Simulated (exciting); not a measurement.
# Ca2NF: the N K edge from the Bethe–Salpeter equation

Aim: the N K absorption edge of Ca2NF with the electron–hole interaction treated explicitly, and what each term of the kernel does.

Calculated with exciting sodium; X-ray absorption, core-level Bethe-Salpeter equation, exchange and statically screened direct term, Tamm-Dancoff, all-electron LAPW+lo LDA.

**1. Set-up**

The structure is trigonal, space group R-3m (No. 166). The conventional cell has a = 3.543 Å, b = 3.543 Å, c = 17.465 Å, α = 90.00°, β = 90.00°, γ = 120.00°. Nearest to Ca lie 3 N at 2.40 Å and 3 F at 2.63 Å. Nearest to F lie 6 Ca at 2.63 Å. Nearest to N lie 6 Ca at 2.40 Å. Farther neighbours and most contacts between anions are not listed.

Structure file:

```cif
data_structure
_symmetry_space_group_name_H-M 'P 1'
_symmetry_Int_Tables_number 1
_cell_length_a 6.1705
_cell_length_b 6.1705
_cell_length_c 6.1705
_cell_angle_alpha 33.372
_cell_angle_beta 33.372
_cell_angle_gamma 33.372
_cell_volume 63.30
loop_
_atom_site_label
_atom_site_type_symbol
_atom_site_fract_x
_atom_site_fract_y
_atom_site_fract_z
_atom_site_occupancy
Ca1 Ca 0.73860 0.73860 0.73860 1
Ca2 Ca 0.26140 0.26140 0.26140 1
F3 F 0.50000 0.50000 0.50000 1
N4 N 0.00000 0.00000 0.00000 1
```

Differences between curves are given as r.m.s. difference over r.m.s. height.

**2. The self-consistent potential**

The species files are the program's own, with muffin-tin radii set in the input.

File input.xml:

```
<input>
  <title>Ca2NF</title>
  <structure speciespath="." autormt="false" epslat="1.0e-5">
    <crystal>
      <basevect>3.3481064063 1.9330301350 11.0010794904</basevect>
      <basevect>-3.3481064063 1.9330301350 11.0010794904</basevect>
      <basevect>0.0000000000 -3.8660602699 11.0010794904</basevect>
    </crystal>
    <species speciesfile="Ca.xml" rmt="2.464">
      <atom coord="0.7385980000 0.7385980000 0.7385980000"/>
      <atom coord="0.2614020000 0.2614020000 0.2614020000"/>
    </species>
    <species speciesfile="F.xml" rmt="2.300">
      <atom coord="0.5000000000 0.5000000000 0.5000000000"/>
    </species>
    <species speciesfile="N.xml" rmt="1.937">
      <atom coord="0.0000000000 0.0000000000 0.0000000000"/>
    </species>
  </structure>
  <groundstate do="fromscratch" xctype="LDA_PW" ngridk="4 4 4" rgkmax="7" gmaxvr="14" nempty="8" swidth="0.001" maxscl="100" epsengy="1e-5"/>
</input>
```

Command:

```sh
> OMP_NUM_THREADS=1 mpirun -n 2 exciting
```

The log of the run:

```text
EXCITING SODIUM started
********************************************************************************
* Ground-state run starting from atomic densities                              *
********************************************************************************
+ Starting initialization                                                      +
 Lattice vectors (cartesian) :
      3.3481064063      1.9330301350     11.0010794904
     -3.3481064063      1.9330301350     11.0010794904
      0.0000000000     -3.8660602699     11.0010794904
 Reciprocal lattice vectors (cartesian) :
      0.9383192385      0.5417388649      0.1903808716
     -0.9383192385      0.5417388649      0.1903808716
      0.0000000000     -1.0834777299      0.1903808716
 Unit cell volume                           :     427.1932968881
 Brillouin zone volume                      :       0.5806509963
 Species :    1 (Ca)
     parameters loaded from                 :    Ca.xml
     name                                   :    calcium
     nuclear charge                         :     -20.00000000
     electronic charge                      :      20.00000000
     atomic mass                            :   73057.72470000
     muffin-tin radius                      :       2.46400000
     # of radial points in muffin-tin       :     350
     atomic positions (lattice) :
       1 :   0.23859800  0.23859800  0.23859800
       2 :   0.76140200  0.76140200  0.76140200
 Species :    2 (F)
     parameters loaded from                 :    F.xml
     name                                   :    fluorine
     nuclear charge                         :      -9.00000000
     electronic charge                      :       9.00000000
     atomic mass                            :   34631.97043000
     muffin-tin radius                      :       2.30000000
     # of radial points in muffin-tin       :     250
     atomic positions (lattice) :
       1 :   0.00000000  0.00000000  0.00000000
 Species :    3 (N)
     parameters loaded from                 :    N.xml
     name                                   :    nitrogen
     nuclear charge                         :      -7.00000000
     electronic charge                      :       7.00000000
     atomic mass                            :   25532.72506000
     muffin-tin radius                      :       1.93700000
     # of radial points in muffin-tin       :     250
     atomic positions (lattice) :
       1 :   0.50000000  0.50000000  0.50000000
 Total number of atoms per unit cell        :       4
 Spin treatment                             :    spin-unpolarised
 Number of Bravais lattice symmetries       :      12
 Number of crystal symmetries               :      12
 k-point grid                               :       4    4    4
 Total number of k-points                   :      13
 k-point set is reduced with crystal symmetries
 R^MT_min * |G+k|_max (rgkmax)              :       7.00000000
 Species with R^MT_min                      :       3 (N)
 Maximum |G+k| for APW functions            :       3.61383583
 Maximum |G| for potential and density      :      14.00000000
 G-vector grid sizes                        :      54    54    54
 Total number of G-vectors                  :   19747
 Maximum angular momentum used for
     APW functions                          :       8
     computing H and O matrix elements      :       8
     potential and density                  :       8
     inner part of muffin-tin               :       2
 Total nuclear charge                       :     -56.00000000
 Total electronic charge                    :      56.00000000
 Total core charge                          :      24.00000000
 Total valence charge                       :      32.00000000
 Number of empty states                     :       8
 Total number of valence states             :      25
 Maximum Hamiltonian size                   :     371
 Maximum number of plane-waves              :     346
 Total number of local-orbitals             :      25
 Exchange-correlation type                  :       3
     Perdew-Wang, Phys. Rev. B 45, 13244 (1992)
 Smearing scheme                            :    Gaussian
 Smearing width                             :       0.00100000
 Using multisecant Broyden potential mixing
+ Ending initialization                                                        +
********************************************************************************
* Groundstate module started                                                   *
********************************************************************************
 Output level for this task is set to normal
+ Self-consistent loop started                                                 +
 Density and potential initialised from atomic data
+ SCF iteration number :    1                                                  +
 Total energy                               :     -1515.96914716
 _______________________________________________________________
 Fermi energy                               :         0.08559760
 Kinetic energy                             :      1518.06814002
 Coulomb energy                             :     -2948.05897271
 Exchange energy                            :       -81.60820281
 Correlation energy                         :        -4.37011166
 DOS at Fermi energy (states/Ha/cell)       :         0.00000000
 Electron charges :
     core                                   :        24.00000000
     core leakage                           :         0.00000007
     valence                                :        32.00000000
     interstitial                           :         2.48540921
     charge in muffin-tin spheres :
                  atom     1    Ca          :        18.15003552
                  atom     2    Ca          :        18.15003552
                  atom     3     F          :         9.41481212
                  atom     4     N          :         7.79970764
     total charge in muffin-tins            :        53.51459079
     total charge                           :        56.00000000
 Estimated fundamental gap                  :         0.21386108
        valence-band maximum at    7      0.5000  0.5000  0.0000
     conduction-band minimum at    1      0.0000  0.0000  0.0000
[... further iterations ...]
| Convergence targets achieved. Performing final SCF iteration                 +
 Total energy                               :     -1511.53852854
 _______________________________________________________________
 Fermi energy                               :         0.16369993
 Kinetic energy                             :      1520.27413573
 Coulomb energy                             :     -2946.35285765
 Exchange energy                            :       -81.11358002
 Correlation energy                         :        -4.34622660
 DOS at Fermi energy (states/Ha/cell)       :         0.00000000
 Electron charges :
     core                                   :        24.00000000
     core leakage                           :         0.00000007
     valence                                :        32.00000000
     interstitial                           :         3.09959005
     charge in muffin-tin spheres :
                  atom     1    Ca          :        18.38372562
                  atom     2    Ca          :        18.38372562
                  atom     3     F          :         9.35003686
                  atom     4     N          :         6.78292185
     total charge in muffin-tins            :        52.90040995
     total charge                           :        56.00000000
 Estimated fundamental gap                  :         0.06434621
        valence-band maximum at    1      0.0000  0.0000  0.0000
     conduction-band minimum at    1      0.0000  0.0000  0.0000
+ Self-consistent loop stopped                                                 +
 STATE.OUT is written
********************************************************************************
* Groundstate module stopped                                                   *
********************************************************************************
 Total time spent (seconds)                 :        35.12
- CAUTION! Warnings have been written in file WARNING.OUT !                    -
| EXCITING SODIUM stopped                                                      =
```

Elapsed: 36 s, on 2 MPI ranks of Arm Neoverse V1, shared host.

The warnings file holds hints only, no warning.

The mesh shows a gap of 1.75 eV. Core levels (Dirac, from the valence top):

```
atom  level  energy (eV)
  Ca  1s1/2      -3929.0
  Ca  2s1/2       -404.4
  Ca  2p1/2       -328.3
  Ca  2p3/2       -324.6
   F  1s1/2       -651.3
   N  1s1/2       -370.4
```

**3. A richer basis for the empty states**

Each species file gets more local orbitals, built from u and its energy derivative at 0.15 Ha and u at 0.9 Ha.

input.xml is that of step 2.

File SPECIES.xml, added lines:

```
<lo l="L">  <!-- L = 0, 1, 2 -->
  <wf matchingOrder="0" trialEnergy="0.1500" searchE="false"/>
  <wf matchingOrder="1" trialEnergy="0.1500" searchE="false"/>
  <wf matchingOrder="0" trialEnergy="0.9000" searchE="false"/>
</lo>
```

Command:

```sh
> OMP_NUM_THREADS=1 mpirun -n 2 exciting
```

The log of the run:

```text
EXCITING SODIUM started
********************************************************************************
* Ground-state run starting from atomic densities                              *
********************************************************************************
+ Starting initialization                                                      +
[... lattice and species ...]
 Spin treatment                             :    spin-unpolarised
 Number of Bravais lattice symmetries       :      12
[...]
+ Self-consistent loop stopped                                                 +
 STATE.OUT is written
********************************************************************************
* Groundstate module stopped                                                   *
********************************************************************************
 Total time spent (seconds)                 :        35.96
- CAUTION! Warnings have been written in file WARNING.OUT !                    -
| EXCITING SODIUM stopped                                                      =
[key lines of the parts left out:]
Total energy                               :     -1511.54005684
Fermi energy                               :         0.16370380
```

Run time: 38 s. Hardware: 2 MPI ranks.

Against the first ground state the total energy moves by -10 meV an atom and the gap by 0.00 eV.

(Part 1 of 3 ends here.)

[Banner, clock and machine lines of the logs are left out without a mark of their own.]

[Logs are printed without paths, hosts, clocks, repeated set-up lines and the standing remarks that a program may print on its own settings, such as how far it seeks lower states.]

[Hosts, paths, dates, database ids (printed as entryN), source tags and the programs' standing remarks are cut or masked in the printed files.]
